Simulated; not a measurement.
## Where V_F puts its levels in the gap of ZnF2 (P4_2/mnm)

Wanted: the transition levels of a vacancy in ZnF2 (P4_2/mnm), from a cell of 72 host atoms with 1 F taken out.

Main program and level: unnamed code; place-levels on PBEsol runs: charge-transition levels and formation energies with image-charge correction and potential alignment at the atomic sites.

**1. The structure**

The cell holds 71 atoms: 24 Zn and 47 F. Cell: a = 9.434 Å, b = 9.434 Å, c = 9.386 Å, α = 90.0°, β = 90.0°, γ = 90.0°. It derives from ZnF2 (space group P4_2/mnm). Nearest the centre at fractional (0.402, 0.598, 0.500): Zn25 at 2.03 Å, Zn67 at 2.04 Å, Zn61 at 2.04 Å, F47 at 2.62 Å, F34 at 2.88 Å, F32 at 2.88 Å, F28 at 2.88 Å, F27 at 2.88 Å.

Known beforehand: the electronic dielectric constant, (2.57, 2.57, 2.68), and the static one, (8.79, 8.79, 6.75), from a response run on this crystal (DFPT, PBEsol) at that run's own cell.

The cell's shortest repeat is 9.4 Å.

**2. The runs of each charge state**

Levels follow from differences of total energies between charge states, each relaxed by itself.

Random displacements of about 0.05 Å break the site symmetry at the start, so that the relaxation can reach a distorted minimum if there is one. Forces are taken at one point at (¼, ¼, ¼). The cell holds 1 electron more than the neutral one, with a uniform background that keeps it neutral on the whole.

The sampling was tested on the host first: at the k-points planned (1x1x1 shifted 0.25 0.25 0.25) its energy lies 0.000 eV an atom from the dense-mesh value, under the bound of 0.02 eV set for this test; that bounds the host's error, not the defect's.

One of the inputs; charge, spin and start change from state to state.

qm1.relax/input.yaml reads:

```yaml
crystal:
  lattice:
    - [9.43438626, 0.0, 0.0]
    - [0.0, 9.43438626, 0.0]
    - [0.0, 0.0, 9.38579051]
  atoms:
    - { symbol: Zn, position: [0.25, 0.25, 0.16666667] }
    - { symbol: Zn, position: [0.0, 0.0, 0.0] }
[... 4 atom lines left out ...]
    - { symbol: Zn, position: [0.25, 0.25, 0.5] }
[... 1 atom line left out ...]
    - { symbol: F, position: [0.34808194, 0.34808194, 0.33333333] }
[... 2 atom lines left out ...]
    - { symbol: F, position: [0.09808194, 0.40191806, 0.5] }
[... 2 atom lines left out ...]
    - { symbol: F, position: [0.34808194, 0.34808194, 0.66666667] }
[... 3 atom lines left out ...]
    - { symbol: Zn, position: [0.25, 0.75, 0.16666667] }
[... 2 atom lines left out ...]
    - { symbol: F, position: [0.40191806, 0.59808194, 0.16666667] }
[... 2 atom lines left out ...]
    - { symbol: Zn, position: [0.25, 0.75, 0.5] }
[... 1 atom line left out ...]
    - { symbol: F, position: [0.34808194, 0.84808194, 0.33333333] }
    - { symbol: F, position: [0.15191806, 0.65191806, 0.33333333] }
[... 1 atom line left out ...]
    - { symbol: Zn, position: [0.25, 0.75, 0.83333333] }
[... 1 atom line left out ...]
    - { symbol: F, position: [0.34808194, 0.84808194, 0.66666667] }
    - { symbol: F, position: [0.40191806, 0.59808194, 0.83333333] }
    - { symbol: F, position: [0.15191806, 0.65191806, 0.66666667] }
[... 12 atom lines left out ...]
    - { symbol: F, position: [0.59808194, 0.40191806, 0.5] }
[... 12 atom lines left out ...]
    - { symbol: Zn, position: [0.75, 0.75, 0.5] }
    - { symbol: Zn, position: [0.5, 0.5, 0.33333333] }
[... 2 atom lines left out ...]
    - { symbol: F, position: [0.65191806, 0.65191806, 0.33333333] }
    - { symbol: F, position: [0.59808194, 0.90191806, 0.5] }
[... 1 atom line left out ...]
    - { symbol: Zn, position: [0.5, 0.5, 0.66666667] }
[... 2 atom lines left out ...]
    - { symbol: F, position: [0.65191806, 0.65191806, 0.66666667] }
    - { symbol: F, position: [0.59808194, 0.90191806, 0.83333333] }
  host:
    repeats: [2, 2, 3]
    atoms:
      - { symbol: Zn, position: [0.5, 0.5, 0.5] }
      - { symbol: Zn, position: [0.0, 0.0, 0.0] }
      - { symbol: F, position: [0.69616388, 0.69616388, 0.0] }
      - { symbol: F, position: [0.80383612, 0.19616388, 0.5] }
      - { symbol: F, position: [0.30383612, 0.30383612, 0.0] }
      - { symbol: F, position: [0.19616388, 0.80383612, 0.5] }
total_charge: -1
basis:
  ecutwfc: 420
  xc_grid: 2
hamiltonian:
  xc: pbesol
kpoints:
  mp_grid: { grid: [1, 1, 1], shift: [0.25, 0.25, 0.25] }
scf:
  occupations: { method: fixed }
  max_iter: 80
output:
  forces: true
  charged_corrections:
    epsilon: [2.57, 2.57, 2.68]
    static_epsilon: [8.79, 8.79, 6.75]
    defect_position: [0.401918, 0.598082, 0.5]
relax:
  f_tol: 0.02
  max_steps: 80
  random_displacement: { amplitude: 0.05, seed: 8733 }
checkpoint:
  write: "../qm1.relax.run"
  compress: false
  write_wavefunctions: true
  write_every: 100000
```

The run is started by

```
> dft run input.yaml --threads 4 --pin off --max-ram 7536MiB --backend cpu --events-out ev --progress --plain --runs-dir out
```

The relaxed structure is kept and the sampling changed to a 2×2×2 shifted mesh.

The run of this state that the levels use, under PBEsol:

qm1.point/input.yaml reads:

```yaml
crystal:
  checkpoint: "../qm1.relax.run"
  host: checkpoint
total_charge: -1
basis:
  ecutwfc: 420
  xc_grid: 2
hamiltonian:
  xc: pbesol
kpoints:
  mp_grid: { grid: [2, 2, 2], shift: [0.5, 0.5, 0.5] }
scf:
  occupations: { method: fermi_dirac, width: 0.01 }
  max_iter: 80
output:
  forces: true
  eigenvalues: true
  charged_corrections:
    epsilon: [2.57, 2.57, 2.68]
    static_epsilon: [8.79, 8.79, 6.75]
    defect_position: [0.401918, 0.598082, 0.5]
  eigenstates: { localisation: true }
  populations: true
  band_densities: [{ bands: [v1, v1] }, { bands: [c1, c1] }]
  write_density: true
  write_potential: true
  volumetric_format: npy
  elf: true
checkpoint:
  read: "../qm1.relax.run"
  write: "../qm1.point.run"
  compress: false
  write_wavefunctions: false
  write_every: 100000
```

Relaxations under PBEsol at one point at (¼, ¼, ¼); times on 4 threads of Arm Neoverse V1, shared host:

```csv
charge,moment (μB),occupations,outcome,steps,largest displacement against the far atoms (Å),time
−1,0,fixed,converged,9,0.92,2.6 min
0,1,fixed,converged,4,0.07,2.5 min
+1,0,fixed,converged,5,0.23,94 s
```

Single points under PBEsol at a 2×2×2 shifted mesh; times on 4 threads of Arm Neoverse V1, shared host:

```csv
charge,moment (μB),occupations,outcome,time
−1,0,fermi-dirac,converged,2 min
0,1,fermi-dirac,converged,4.8 min
+1,0,fermi-dirac,converged,1.9 min
```

Distances (Å) from the ideal centre to the nearest atoms after relaxation with PBEsol:

```csv
charge,moment (μB),1.,2.,3.,4.,5.,6.
−1,0,Zn 1.13,Zn 1.71,Zn 1.72,F 2.65,F 2.79,F 2.79
0,1,Zn 2.02,Zn 2.03,Zn 2.04,F 2.60,F 2.81,F 2.81
+1,0,Zn 2.25,Zn 2.26,Zn 2.26,F 2.48,F 2.76,F 2.77
```

**3. Placing the levels, PBEsol**

A charged cell interacts with its images and the background, and its potential has another zero than the host's. place-levels removes the first by a point-charge model, screened by the static dielectric constant since the ions have relaxed around the charge, and the second by comparing potentials at atoms far from the defect.

The host is a run of the defect-free crystal in the same cutoffs, grids and k-points, so that basis and sampling errors cancel in part in the differences. Its band edges come from a run of the primitive cell that searches the zone for them. The host is run in a cell of 18 atoms on a matching mesh. Chemical potentials are energies per atom of F (F2 molecule), run with the same functional and cutoff.

levels.point.yaml reads:

```yaml
host:
  run: host.point.run
  levels_from: { run: edges.point.run }
states: [qm1.point.run, q0_M1.point.run, qp1.point.run]
geometry_from:
  qm1.point.run: qm1.relax.run
  q0_M1.point.run: q0_M1.relax.run
  qp1.point.run: qp1.relax.run
  host.point.run: host.relax.run
chemical_potentials:
  F:
    energy: -797.642924
    dataset: <sha256 of the dataset>
epsilon: [2.57, 2.57, 2.68]
static_epsilon: [8.79, 8.79, 6.75]
vertical:
  - { from: qm1.point.run, to: qm1.point_neutral.run }
  - { from: qp1.point.run, to: qp1.point_neutral.run }
```

The run is started by

```
> dft place-levels levels.point.yaml -- --threads 4 --pin off --max-ram 7536MiB
```

Numbers of over 12 decimals in the logs are rounded to 6 here.

The log of the run:

```text
[... repeated set-up lines and file paths are left out, and long positions are rounded to six places ...]
(+1/0) 3.526 eV above the valence edge, in the conduction band; not on the lower envelope
(0/-1) 2.801 eV above the valence edge, 0.653 eV under the conduction edge; not on the lower envelope
(+1/-1) 3.163 eV above the valence edge, 0.290 eV under the conduction edge: charges between them are lowest nowhere
formation energy of charge +1: +1.684 eV with the Fermi level at the valence edge
formation energy of charge 0: +5.209 eV with the Fermi level at the valence edge
formation energy of charge -1: +8.010 eV with the Fermi level at the valence edge
vertical -1 to 0: no energy, since no alignment is typed
  the change from vertical[0].from (qm1.point.run) to vertical[0].to (qm1.point_neutral.run): by its potential at epsilon [2.57, 2.57, 2.68] it stands at 0.412 0.588 0.500, with an rms radius of about 2.4 Å (1.4 1.4 1.4 Å across the planes of the cell's [...]
vertical +1 to 0: no energy, since no alignment is typed
  the change from vertical[1].from (qp1.point.run) to vertical[1].to (qp1.point_neutral.run): by its potential at epsilon [2.57, 2.57, 2.68] it stands at 0.419 0.580 0.500, with an rms radius of about 4.8 Å (2.8 2.8 2.8 Å across the planes of the cell's [...]
  edges by pbesol of host.levels_from (edges.point.run), its mesh sampled to repeats of 28.16 Å (the valence edge +0.059 eV and the conduction edge -0.673 eV from those of the host's own run), gap 3.453 eV; the host is sampled to repeats of 26.62 Å
  the defect's cells are sampled to repeats of 26.62 Å, like sampling
  charge +1: -116398.2015 eV with its correction of +0.145 eV, at epsilon [8.79, 8.79, 6.75], aligned at sites: -0.1227 eV, mean over 39 atomic sites at or beyond 4.69 Å from the defect at [0.4019, 0.5981, 0.5000], with +0.000000 for the charge's moments and [...]
  charge 0: +0.000 eV for its dipole among its images, +0.000 omitted
  charge -1: -116384.7851 eV with its correction of +0.296 eV, at epsilon [8.79, 8.79, 6.75], aligned at sites: -0.0281 eV, mean over 39 atomic sites at or beyond 4.69 Å from the defect at [0.4019, 0.5981, 0.5000], with +0.000000 for the charge's moments and [...]
  of states[2] (qp1.point.run): it parts from the run at its places by a charge that spreads by about 2.8 Å along one vector (1.6 Å or more is wide), by its potential at epsilon [2.57, 2.57, 2.68], taken for that of held ions (one typed too small widens it), [...]
  of states[0] (qm1.point.run): its displacements don't fall off away from the defect: farther atoms stand 0.033 Å off the host's places. [...]
  of vertical[0].from (qm1.point.run): its displacements don't fall off away from the defect: farther atoms stand 0.033 Å off the host's places. [...]
  of vertical[0].to (qm1.point_neutral.run): its displacements don't fall off away from the defect: farther atoms stand 0.033 Å off the host's places. [...]
  of vertical[1].from (qp1.point.run): its displacements don't fall off away from the defect: farther atoms stand 0.052 Å off the host's places. [...]
  of vertical[1].to (qp1.point_neutral.run): its displacements don't fall off away from the defect: farther atoms stand 0.052 Å off the host's places. [...]
```

The job ended after 0.38 s (4 threads of Arm Neoverse V1, shared host).

Levels between the charges placed, in eV above the valence top:

```csv
,gap (eV),(+1/0),(0/−1)
PBEsol,3.45,3.53,2.80
```

Corrections by state:

```csv
charge,moment (μB),image terms and alignment (eV),band filling (eV),ε used,"over the lowest of its charge, as the program ranks them, band filling apart (eV)"
+1,0.0,0.145,-,"principal values (6.75, 8.79, 8.79)",0.000
0,1.0,0.000,-,-,0.000
−1,0.0,0.296,-,"principal values (6.75, 8.79, 8.79)",0.000
```

The charged structures listed were also run neutral, and place-levels reads from each pair, by the potential or the spins, how wide the charge is by which they differ; that can be the carrier of either run.

```csv
charge,rms radius (Å),spread where it is widest against the cell (Å),wide from (Å),reading
+1,4.8,2.83,1.63,wide
−1,2.4,1.43,1.63,narrow
```

The neutral runs of these pairs need not share the spin of the lowest neutral state, and very wide values only mean spread over the cell.

From the program's caveats on the states, each cut to its opening words:

- charge +1: it parts from the run at its places by a charge that spreads by about 2.8 Å along one vector (1.6 Å or more is wide), by its potential at epsilon [2.57, 2.57, [...]
- charge +1: its displacements don't fall off away from the defect: farther atoms stand 0.052 Å off the host's places
- charge −1: its displacements don't fall off away from the defect: farther atoms stand 0.033 Å off the host's places

The host's formation energy from the elements is -2.298 eV per atom; it sets how far the chemical potentials can move.

Limit set by the element alone; other compounds of these elements are not counted. Chemical potentials from the elements' reference states: F 0.00 eV, Zn -6.89 eV. Formation energies (F-rich), with the Fermi level at the valence top and at the conduction bottom (gap 3.45 eV):

```csv
charge,at valence top (eV),at conduction bottom (eV),correction included (eV)
+1,1.68,5.14,0.15
0,5.21,5.21,0.00
−1,8.01,4.56,0.30
```

```
Fermi level (eV)  lowest formation energy (eV)
            0.00                          1.68
            0.31                          2.00
            0.63                          2.31
            0.94                          2.62
            1.25                          2.94
            1.57                          3.25
            1.88                          3.57
            2.20                          3.88
            2.51                          4.20
            2.83                          4.51
            3.14                          4.82
            3.45                          4.56
```

Limit set by the element alone; other compounds of these elements are not counted. Chemical potentials from the elements' reference states: Zn 0.00 eV, F -3.45 eV. Formation energy by charge state (Zn-rich; gap 3.45 eV):

```csv
charge,at valence top (eV),at conduction bottom (eV),correction included (eV)
+1,-1.76,1.69,0.15
0,1.76,1.76,0.00
−1,4.56,1.11,0.30
```

(Fermi level (eV), lowest formation energy (eV)): (0.00, -1.76), (0.31, -1.45), (0.63, -1.14), (0.94, -0.82), (1.25, -0.51), (1.57, -0.19), (1.88, 0.12), (2.20, 0.44), (2.51, 0.75), (2.83, 1.06), (3.14, 1.38), (3.45, 1.11)

**4. The same at the relaxations' own k-points**

The relaxations' own energies give the levels at their sampling, for comparison.

levels.relax_mesh.yaml reads:

```yaml
host:
  run: host.relax.run
  levels_from: { run: edges.relax.run }
states: [qm1.relax.run, q0_M1.relax.run, qp1.relax.run]
chemical_potentials:
  F:
    energy: -797.642924
    dataset: <sha256 of the dataset>
```

The run is started by

```
> dft place-levels levels.relax_mesh.yaml -- --threads 4 --pin off --max-ram 7536MiB
```

The log of the run:

```text
(+1/0) 3.529 eV above the valence edge, in the conduction band; not on the lower envelope
[...]
formation energy of charge +1: +1.685 eV with the Fermi level at the valence edge
formation energy of charge 0: +5.213 eV with the Fermi level at the valence edge
formation energy of charge -1: +8.010 eV with the Fermi level at the valence edge
  edges by pbesol of host.levels_from (edges.relax.run), its mesh sampled to repeats of 28.16 Å (the valence edge +0.059 eV and the conduction edge -0.673 eV from those of the host's own run), gap 3.453 eV; the host is sampled to repeats of 13.31 Å
[... the lines on each state left out ...]
```

The job ended after 0.14 s (4 threads).

Levels between neighbouring charges, in eV above the valence top:

```csv
,gap (eV),(+1/0),(0/−1)
"one point at (¼, ¼, ¼)",3.45,3.53,2.80
a 2×2×2 shifted mesh,3.45,3.53,2.80
```

Going from one point at (¼, ¼, ¼) to a 2×2×2 shifted mesh moves the levels that carry no band-filling term by up to 0.00 eV and formation energies against the elements by up to 0.00 eV.

**5. A changed set-up**

In this try the input is made faulty on purpose, to show what that does.

Another version of the file is tried.

levels.try0.yaml is levels.point.yaml with these lines changed:

```diff
-  run: host.point.run
+  run: qm1.point.run
```

The run is started by

```
> dft place-levels levels.try0.yaml -- --threads 4 --pin off --max-ram 7536MiB
```

The log of the run:

```text
Error: geometry_from (host.point.run): no state or end of a change is of that run, nor, for geometry_from, the host
```

Run time: 0.01 s. Hardware: 4 threads of Arm Neoverse V1, shared host.

The change: a defect cell named as host.

No levels were formed: the file was rejected.

**6. Summary of results**

```yaml
gap_of_the_host: 3.45 eV (PBEsol)
level_plus_1_over_0: 3.53 eV above the valence top, past the conduction bottom, not a change between lowest states
level_0_minus_1: 2.80 eV above the valence top, not a change between lowest states
level_plus_1_minus_1: 3.16 eV above the valence top
lowest_of_the_charges_placed_just_above_the_valence_top_0p02_ev: +1
lowest_of_the_charges_placed_just_below_the_conduction_bottom_0p02_ev: −1
lowest_formation_energy_at_mid_gap_of_the_charges_run_f_rich: 3.41 eV
lowest_formation_energy_at_mid_gap_of_the_charges_run_zn_rich: -0.04 eV
```

What this shows: Of the charges placed (−1, 0 and +1), the lowest changes at 3.16 eV (+1/−1) above the valence top, in a gap of 3.45 eV. (+1/−1) passes over charge 0, which lies 0.36 eV above the two there; a lower structure or spin state of it, if missed, would change that. Charges above +1 and below −1 were not placed, so these runs say nothing of levels that involve them. States placed: +1 at 0 μB; 0 at 1 μB; −1 at 0 μB. Other spin states or structures, where not listed, weren't placed. Going from one point at (¼, ¼, ¼) to a 2×2×2 shifted mesh moves the levels that carry no band-filling term by up to 0.00 eV and formation energies against the elements by up to 0.00 eV. Keep in mind: PBEsol makes the gap too small and tends to spread out bound carriers; where a gas molecule sets a chemical potential or the host's formation energy, its binding is uncorrected.

[Logs are printed without paths, hosts, clocks, repeated set-up lines and the standing remarks that a program may print on its own settings, such as how far it seeks lower states.]

[Hosts, paths, dates, database ids (printed as entryN), source tags and the programs' standing remarks are cut or masked in the printed files.]

[Where a table of states has a column of steps, it counts the stored structures, which are thinned; the runs took as many ionic steps or more.]

[A defect's name tells the site on which it was built; relaxed atoms can leave that site.]

[For some hosts the program warned that the k-mesh of the response run may be too coarse for force constants and the static dielectric constant; such warnings are not shown here.]
